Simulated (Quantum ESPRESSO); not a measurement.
# Magnetic state of KMnAs from several starts, part 2 of 3

Aim: find out which collinear order of KMnAs costs least.

Quantum ESPRESSO 7.5; PBEsol; plane waves with GBRV 1.5 PBEsol potentials, no spin-orbit coupling.

So far, absolute magnetization (μB): step 2 (run 1, typed as ferro ++) 8.48.

## 3. Run 2 (antiferro +−)

Contents of pw.in:

```
&CONTROL
  calculation = 'scf'
  prefix = 'pwscf'
  outdir = './tmp'
  pseudo_dir = './pseudo'
  disk_io = 'nowf'
/
&SYSTEM
  ibrav = 0
  nat = 6
  ntyp = 4
  ecutwfc = 40
  ecutrho = 280
  nbnd = 39
  occupations = 'smearing'
  smearing = 'fd'
  degauss = 0.00734986
  nspin = 2
  starting_magnetization(1) = 0
  starting_magnetization(2) = 0.2333
  starting_magnetization(3) = -0.2333
  starting_magnetization(4) = 0
/
&ELECTRONS
  conv_thr = 1.2d-08
  electron_maxstep = 150
  mixing_beta = 0.3
/
ATOMIC_SPECIES
K      39.0983 k_pbesol_v1.4.uspp.F.UPF
Mn1    54.9380 mn_pbesol_v1.5.uspp.F.UPF
Mn2    54.9380 mn_pbesol_v1.5.uspp.F.UPF
As     74.9216 as_pbesol_v1.uspp.F.UPF
CELL_PARAMETERS angstrom
   4.3718670000    0.0000000000    0.0000000000
   0.0000000000    4.3718670000    0.0000000000
   0.0000000000    0.0000000000    7.9746310000
ATOMIC_POSITIONS crystal
K       0.5000000000    0.0000000000    0.6528580000
K       0.0000000000    0.5000000000    0.3471420000
Mn1     0.5000000000    0.5000000000    0.0000000000
Mn2     0.0000000000    0.0000000000    0.0000000000
As      0.5000000000    0.0000000000    0.1707350000
As      0.0000000000    0.5000000000    0.8292650000
K_POINTS automatic
6 6 6 0 0 0
```

The run is started by

```console
$ OMP_NUM_THREADS=1 mpirun -n 4 pw.x -nk 4 -in pw.in > pw.out
```

What it wrote:

```text
[banner, memory and clock lines left out]
Program PWSCF v.7.5 starts

     Message from routine setup:
     using ibrav=0 with symmetry is DISCOURAGED, use correct ibrav instead

     bravais-lattice index     =            0
     lattice parameter (alat)  =       8.2616  a.u.
     unit-cell volume          =    1028.5871 (a.u.)^3
     number of atoms/cell      =            6
     number of atomic types    =            4
     number of electrons       =        58.00
     number of Kohn-Sham states=           39
     kinetic-energy cutoff     =      40.0000  Ry
     charge density cutoff     =     280.0000  Ry
     scf convergence threshold =      1.2E-08
     mixing beta               =       0.3000
     number of iterations used =            8  plain     mixing
     Exchange-correlation= SLA  PW   PSX  PSC
                           (   1   4  10   8   0   0   0)

     celldm(1)=   8.261631  celldm(2)=   0.000000  celldm(3)=   0.000000
     celldm(4)=   0.000000  celldm(5)=   0.000000  celldm(6)=   0.000000

     crystal axes: (cart. coord. in units of alat)
               a(1) = (   1.000000   0.000000   0.000000 )
               a(2) = (   0.000000   1.000000   0.000000 )
               a(3) = (   0.000000   0.000000   1.824079 )

     reciprocal axes: (cart. coord. in units 2 pi/alat)
               b(1) = (  1.000000  0.000000  0.000000 )
               b(2) = (  0.000000  1.000000  0.000000 )
               b(3) = (  0.000000  0.000000  0.548222 )

     PseudoPot. # 1 for K  read from file:
     k_pbesol_v1.4.uspp.F.UPF
     Pseudo is Ultrasoft + core correction, Zval =  9.0

     PseudoPot. # 2 for Mn read from file:
     mn_pbesol_v1.5.uspp.F.UPF
     Pseudo is Ultrasoft + core correction, Zval = 15.0

     PseudoPot. # 3 for Mn read from file:
     mn_pbesol_v1.5.uspp.F.UPF
     Pseudo is Ultrasoft + core correction, Zval = 15.0

     PseudoPot. # 4 for As read from file:
     as_pbesol_v1.uspp.F.UPF
     Pseudo is Ultrasoft + core correction, Zval =  5.0

     atomic species   valence    mass     pseudopotential
     K                 9.00    39.09830     K ( 1.00)
     Mn1              15.00    54.93800     Mn( 1.00)
     Mn2              15.00    54.93800     Mn( 1.00)
     As                5.00    74.92160     As( 1.00)

     Starting magnetic structure
     atomic species   magnetization
     K               0.000
     Mn1             0.233
     Mn2            -0.233
     As              0.000

      8 Sym. Ops. (no inversion) found

   Cartesian axes

     site n.     atom                  positions (alat units)
         1        K      tau(   1) = (   0.5000000   0.0000000   1.1908646  )
         2        K      tau(   2) = (   0.0000000   0.5000000   0.6332144  )
         3        Mn1    tau(   3) = (   0.5000000   0.5000000   0.0000000  )
         4        Mn2    tau(   4) = (   0.0000000   0.0000000   0.0000000  )
         5        As     tau(   5) = (   0.5000000   0.0000000   0.3114341  )
         6        As     tau(   6) = (   0.0000000   0.5000000   1.5126449  )

     number of k points=    40  Fermi-Dirac smearing, width (Ry)=  0.0073
                       cart. coord. in units 2pi/alat
        k(    1) = (   0.0000000   0.0000000   0.0000000), wk =   0.0046296
        k(    2) = (   0.0000000   0.0000000   0.0913703), wk =   0.0092593
        k(    3) = (   0.0000000   0.0000000   0.1827406), wk =   0.0092593
        k(    4) = (   0.0000000   0.0000000  -0.2741109), wk =   0.0046296
        k(    5) = (   0.0000000   0.1666667   0.0000000), wk =   0.0185185
        [... 35 further k-points ...]

     Dense  grid:    81277 G-vectors     FFT dimensions: (  45,  45,  81)

     Smooth grid:    35145 G-vectors     FFT dimensions: (  36,  36,  64)

     Check: negative core charge=   -0.000018
     Generating pointlists ...
     new r_m :   0.3205 (alat units)  2.6475 (a.u.) for type    1
     new r_m :   0.2430 (alat units)  2.0075 (a.u.) for type    2
     new r_m :   0.2430 (alat units)  2.0075 (a.u.) for type    3
     new r_m :   0.2430 (alat units)  2.0075 (a.u.) for type    4

     Initial potential from superposition of free atoms

     starting charge      55.9920, renormalised to      58.0000
     Starting wfcs are   50 randomized atomic wfcs

     Self-consistent Calculation

     iteration #  1     ecut=    40.00 Ry     beta= 0.30
     Davidson diagonalization with overlap
     ethr =  1.00E-02,  avg # of iterations =  6.0

     total energy              =    -612.70085485 Ry
     estimated scf accuracy    <       9.56838166 Ry

     total magnetization       =     0.02 Bohr mag/cell
     absolute magnetization    =     5.31 Bohr mag/cell

     iteration #  2     ecut=    40.00 Ry     beta= 0.30
     Davidson diagonalization with overlap
     ethr =  1.00E-02,  avg # of iterations =  4.5

     total energy              =    -613.35401838 Ry
     estimated scf accuracy    <      31.34093768 Ry

     total magnetization       =    -0.00 Bohr mag/cell
     absolute magnetization    =     0.88 Bohr mag/cell

     [... further iterations left out ...]

     iteration # 14     ecut=    40.00 Ry     beta= 0.30
     Davidson diagonalization with overlap
     ethr =  1.06E-09,  avg # of iterations =  4.5

     negative rho (up, down):  2.195E-04 0.000E+00

     total energy              =    -616.10149949 Ry
     estimated scf accuracy    <       0.00000004 Ry

     total magnetization       =     0.00 Bohr mag/cell
     absolute magnetization    =     8.29 Bohr mag/cell

     iteration # 15     ecut=    40.00 Ry     beta= 0.30
     Davidson diagonalization with overlap
     ethr =  7.76E-11,  avg # of iterations =  7.4

     negative rho (up, down):  2.194E-04 0.000E+00

     Magnetic moment per site  (integrated on atomic sphere of radius R)
     atom   1 (R=0.320)  charge=  8.0615  magn= -0.0000
     atom   2 (R=0.320)  charge=  8.0615  magn= -0.0000
     atom   3 (R=0.243)  charge= 13.2658  magn=  3.6879
     atom   4 (R=0.243)  charge= 13.2651  magn= -3.6878
     atom   5 (R=0.243)  charge=  3.0175  magn=  0.0000
     atom   6 (R=0.243)  charge=  3.0175  magn=  0.0000

     End of self-consistent calculation

     [... lines left out ...]
     the Fermi energy is     7.1907 ev

!    total energy              =    -616.10149955 Ry
     estimated scf accuracy    <       0.00000001 Ry
     smearing contrib. (-TS)   =      -0.00059807 Ry
     internal energy E=F+TS    =    -616.10090148 Ry

     The total energy is F=E-TS. E is the sum of the following terms:
     one-electron contribution =    -469.28821979 Ry
     hartree contribution      =     249.50404772 Ry
     xc contribution           =    -133.26447173 Ry
     ewald contribution        =    -263.05225768 Ry

     total magnetization       =     0.00 Bohr mag/cell
     absolute magnetization    =     8.29 Bohr mag/cell

     convergence has been achieved in  15 iterations
```

Wall time 1.7 min (4 MPI ranks of Arm Neoverse V2, shared host); peak memory 0.84 GiB; 6.8 min of CPU time.

Spin moment in the atom's sphere by atom:

```tsv
atom	spin moment in the atom's sphere (μB)
K1	0.00
K2	0.00
Mn3	3.69
Mn4	-3.69
As5	0.00
As6	0.00
```

Read from the output:

- smearing term TS: 0.008137 eV
- magnetization: 0 μB
- absolute magnetization: 8.292 μB
- final state: antiferromagnetic

Spin density in the ac plane at fractional y = 0.000, with atoms of K and Mn and As within 0.2 Å of it.

Values in e/Å³, 24 rows by 14 columns, each cell a mean:
```
-4.7 -2.0 -0.5 -0.1  0.0  0.0  0.0  0.0  0.0  0.0 -0.1 -0.3 -1.3 -4.0
-1.5 -0.7 -0.3 -0.1  0.0  0.0  0.0  0.0  0.0  0.0 -0.1 -0.2 -0.5 -1.3
-0.3 -0.2 -0.1  0.0  0.0  0.0  0.0  0.0  0.0  0.0  0.0 -0.1 -0.2 -0.3
-0.1 -0.1  0.0  0.0  0.0  0.0  0.0  0.0  0.0  0.0  0.0  0.0 -0.1 -0.1
 0.0  0.0  0.0  0.0  0.0  0.0  0.0  0.0  0.0  0.0  0.0  0.0  0.0  0.0
 0.0  0.0  0.0  0.0  0.0  0.0  0.0  0.0  0.0  0.0  0.0  0.0  0.0  0.0
 0.0  0.0  0.0  0.0  0.0  0.0  0.0  0.0  0.0  0.0  0.0  0.0  0.0  0.0
 0.0  0.0  0.0  0.0  0.0  0.0  0.0  0.0  0.0  0.0  0.0  0.0  0.0  0.0
 0.0  0.0  0.0  0.0  0.0  0.0  0.0  0.0  0.0  0.0  0.0  0.0  0.0  0.0
 0.0  0.0  0.0  0.0  0.0  0.0  0.0  0.0  0.0  0.0  0.0  0.0  0.0  0.0
 0.0  0.0  0.0  0.0  0.0  0.0  0.0  0.0  0.0  0.0  0.0  0.0  0.0  0.0
 0.0  0.0  0.0  0.0  0.0  0.0  0.0  0.0  0.0  0.0  0.0  0.0  0.0  0.0
 0.0  0.0  0.0  0.0  0.0  0.0  0.0  0.0  0.0  0.0  0.0  0.0  0.0  0.0
 0.0  0.0  0.0  0.0  0.0  0.0  0.0  0.0  0.0  0.0  0.0  0.0  0.0  0.0
 0.0  0.0  0.0  0.0  0.0  0.0  0.0  0.0  0.0  0.0  0.0  0.0  0.0  0.0
 0.0  0.0  0.0  0.0  0.0  0.0  0.0  0.0  0.0  0.0  0.0  0.0  0.0  0.0
 0.0  0.0  0.0  0.0  0.0  0.0  0.0  0.0  0.0  0.0  0.0  0.0  0.0  0.0
 0.0  0.0  0.0  0.0  0.0  0.0  0.0  0.0  0.0  0.0  0.0  0.0  0.0  0.0
 0.0  0.0  0.0  0.0  0.0  0.0  0.0  0.0  0.0  0.0  0.0  0.0  0.0  0.0
 0.0  0.0  0.0  0.0  0.0  0.0  0.0  0.0  0.0  0.0  0.0  0.0  0.0  0.0
-0.1 -0.1  0.0  0.0  0.0  0.0  0.0  0.0  0.0  0.0  0.0  0.0  0.0 -0.1
-0.5 -0.3 -0.1  0.0  0.0  0.0  0.0  0.0  0.0  0.0  0.0  0.0 -0.2 -0.4
-2.5 -1.1 -0.3 -0.1  0.0  0.0  0.0  0.0  0.0  0.0  0.0 -0.2 -0.7 -2.1
-5.4 -2.6 -0.5 -0.1  0.0  0.0  0.0  0.0  0.0  0.0 -0.1 -0.3 -1.6 -4.9
```
Columns run along a (4.4 Å), rows up along c (8.0 Å). Atoms in or near the plane, at fractional coordinates: K at (0.50, 0.65), Mn at (0.00, 0.00), As at (0.50, 0.17).

Valence density in the ac plane at fractional y = 0.000, with atoms of K and Mn and As within 0.2 Å of it. It is the smooth field of the valence electrons, not physical close to the nuclei.

Ten steps, logarithmic in the rise over the least value, from '_' (0 e/Å³) to '@' (16 e/Å³), each cell a mean:
```
@@%%==::..............--##@@
##++--..____________..::++##
--::....______________..::--
....____________________....
____________......__________
________..::----::..________
______..::==****++--..______
______..==********==::______
______..==****++**++::______
______..--++******==..______
________..--====--::________
__________....::..__________
____________________________
____________________________
____________________________
__________........__________
______....::::::::....______
______..::::------::....____
____..::::--....::--::..____
__....::--::==++..--::......
......::--::----::--::::....
==--::::::--::::----::::--==
%%**--::::::::::::::::--++%%
@@@@++::............::==%%@@
```
Columns run along a (4.4 Å), rows up along c (8.0 Å). Atoms in or near the plane, at fractional coordinates: K at (0.50, 0.65), Mn at (0.00, 0.00), As at (0.50, 0.17).

## 4. Start 3: no spin polarisation

Contents of pw.in:

```
&CONTROL
  calculation = 'scf'
  prefix = 'pwscf'
  outdir = './tmp'
  pseudo_dir = './pseudo'
  disk_io = 'nowf'
/
&SYSTEM
  ibrav = 0
  nat = 6
  ntyp = 3
  ecutwfc = 40
  ecutrho = 280
  nbnd = 39
  occupations = 'smearing'
  smearing = 'fd'
  degauss = 0.00734986
/
&ELECTRONS
  conv_thr = 1.2d-08
  electron_maxstep = 150
  mixing_beta = 0.3
/
ATOMIC_SPECIES
K      39.0983 k_pbesol_v1.4.uspp.F.UPF
Mn     54.9380 mn_pbesol_v1.5.uspp.F.UPF
As     74.9216 as_pbesol_v1.uspp.F.UPF
CELL_PARAMETERS angstrom
   4.3718670000    0.0000000000    0.0000000000
   0.0000000000    4.3718670000    0.0000000000
   0.0000000000    0.0000000000    7.9746310000
ATOMIC_POSITIONS crystal
K       0.5000000000    0.0000000000    0.6528580000
K       0.0000000000    0.5000000000    0.3471420000
Mn      0.5000000000    0.5000000000    0.0000000000
Mn      0.0000000000    0.0000000000    0.0000000000
As      0.5000000000    0.0000000000    0.1707350000
As      0.0000000000    0.5000000000    0.8292650000
K_POINTS automatic
6 6 6 0 0 0
```

What it wrote:

```text
     [... lines left out ...]
Program PWSCF v.7.5 starts
     [... lines left out ...]
     number of atoms/cell      =            6
     [... lines left out ...]
     number of electrons       =        58.00
     number of Kohn-Sham states=           39
     kinetic-energy cutoff     =      40.0000  Ry
     charge density cutoff     =     280.0000  Ry
     scf convergence threshold =      1.2E-08
     [... lines left out ...]
     16 Sym. Ops., with inversion, found ( 8 have fractional translation)
     [... lines left out ...]
     number of k points=    40  Fermi-Dirac smearing, width (Ry)=  0.0073
     [... lines left out ...]
     iteration # 18     ecut=    40.00 Ry     beta= 0.30
     [... lines left out ...]
     the Fermi energy is     6.9456 ev
!    total energy              =    -615.91873279 Ry
     estimated scf accuracy    <          4.7E-09 Ry
     smearing contrib. (-TS)   =      -0.02549660 Ry
     [... lines left out ...]
     convergence has been achieved in  18 iterations
```

It took 62 s on 4 MPI ranks; peak memory 0.68 GiB.

This step gave:

| Quantity | Value |
| --- | --- |
| smearing term TS | 0.3469 eV |
| final state | non-magnetic (no spin polarisation) |

## 5. Energies of the orders

An order is kept where moments of 0.15 μB or more survive with the typed signs; meshes match where a doubled cell samples the same k points as the first cell.

Orders:

```tsv
start	final state	typed order kept	energy over the lowest (meV a seeded atom)	largest site moment (μB)	net moment (μB a cell of the first run)	mesh matched	CPU time (s)
ferro ++	ferromagnetic	yes	395.4	3.646	8.175	yes	442
antiferro +-	antiferromagnetic	yes	0	3.688	0	yes	409.3
no spin polarisation	non-magnetic	-	1243	0	0	yes	248.5
```

## 6. The lowest state again, with its states saved

Contents of pw.in:

```
&CONTROL
  calculation = 'scf'
  prefix = 'pwscf'
  outdir = './tmp'
  pseudo_dir = './pseudo'
  disk_io = 'low'
/
&SYSTEM
  ibrav = 0
  celldm(1) = 8
  nat = 6
  ntyp = 4
  ecutwfc = 40
  ecutrho = 280
  nbnd = 43
  occupations = 'smearing'
  smearing = 'fd'
  degauss = 0.00734986
  nspin = 2
  starting_magnetization(1) = 0
  starting_magnetization(2) = 0.2333
  starting_magnetization(3) = -0.2333
  starting_magnetization(4) = 0
/
&ELECTRONS
  conv_thr = 1.2d-08
  electron_maxstep = 150
  mixing_beta = 0.3
/
ATOMIC_SPECIES
K      39.0983 k_pbesol_v1.4.uspp.F.UPF
Mn1    54.9380 mn_pbesol_v1.5.uspp.F.UPF
Mn2    54.9380 mn_pbesol_v1.5.uspp.F.UPF
As     74.9216 as_pbesol_v1.uspp.F.UPF
CELL_PARAMETERS alat
   1.0327039104112    0.0000000000000    0.0000000000000
   0.0000000000000    1.0327039104112    0.0000000000000
   0.0000000000000    0.0000000000000    1.8837335668688
ATOMIC_POSITIONS crystal
K       0.5000000000    0.0000000000    0.6528580000
K       0.0000000000    0.5000000000    0.3471420000
Mn1     0.5000000000    0.5000000000    0.0000000000
Mn2     0.0000000000    0.0000000000    0.0000000000
As      0.5000000000    0.0000000000    0.1707350000
As      0.0000000000    0.5000000000    0.8292650000
K_POINTS automatic
6 6 6 0 0 0
```

What it wrote:

```text
     [... lines left out ...]
Program PWSCF v.7.5 starts
     [... lines left out ...]
     number of atoms/cell      =            6
     [... lines left out ...]
     number of electrons       =        58.00
     number of Kohn-Sham states=           43
     kinetic-energy cutoff     =      40.0000  Ry
     charge density cutoff     =     280.0000  Ry
     scf convergence threshold =      1.2E-08
     [... lines left out ...]
      8 Sym. Ops. (no inversion) found
     [... lines left out ...]
     number of k points=    40  Fermi-Dirac smearing, width (Ry)=  0.0073
     [... lines left out ...]
     iteration # 15     ecut=    40.00 Ry     beta= 0.30
     [... lines left out ...]
     Magnetic moment per site  (integrated on atomic sphere of radius R)
     atom   1 (R=0.331)  charge=  8.0615  magn= -0.0000
     atom   2 (R=0.331)  charge=  8.0615  magn= -0.0000
     atom   3 (R=0.251)  charge= 13.2658  magn=  3.6879
     atom   4 (R=0.251)  charge= 13.2652  magn= -3.6878
     atom   5 (R=0.251)  charge=  3.0175  magn=  0.0000
     atom   6 (R=0.251)  charge=  3.0175  magn=  0.0000
     [... lines left out ...]
     the Fermi energy is     7.1907 ev
!    total energy              =    -616.10149955 Ry
     estimated scf accuracy    <          4.7E-09 Ry
     smearing contrib. (-TS)   =      -0.00059803 Ry
     [... lines left out ...]
     total magnetization       =    -0.00 Bohr mag/cell
     absolute magnetization    =     8.29 Bohr mag/cell
     convergence has been achieved in  15 iterations
```

It took 1.9 min on 4 MPI ranks; peak memory 0.88 GiB.

This step gave:

- smearing term TS: 0.008137 eV
- magnetization: 0 μB
- absolute magnetization: 8.292 μB
- final state: antiferromagnetic
- largest moment: 3.688 μB

[end of part 2 of 3]

[Logs and program files are shortened in this print: banners, set-up blocks, solver, clock and traceback lines can be left out without a mark of their own.]

[Logs are printed without paths, hosts, clocks, repeated set-up lines and the standing remarks that a program may print on its own settings, such as how far it seeks lower states.]

[Hosts, paths, dates, database ids (printed as entryN), source tags and the programs' standing remarks are cut or masked in the printed files.]

[Where a cell is said to come from a database of computed structures, the database is the Materials Project.]
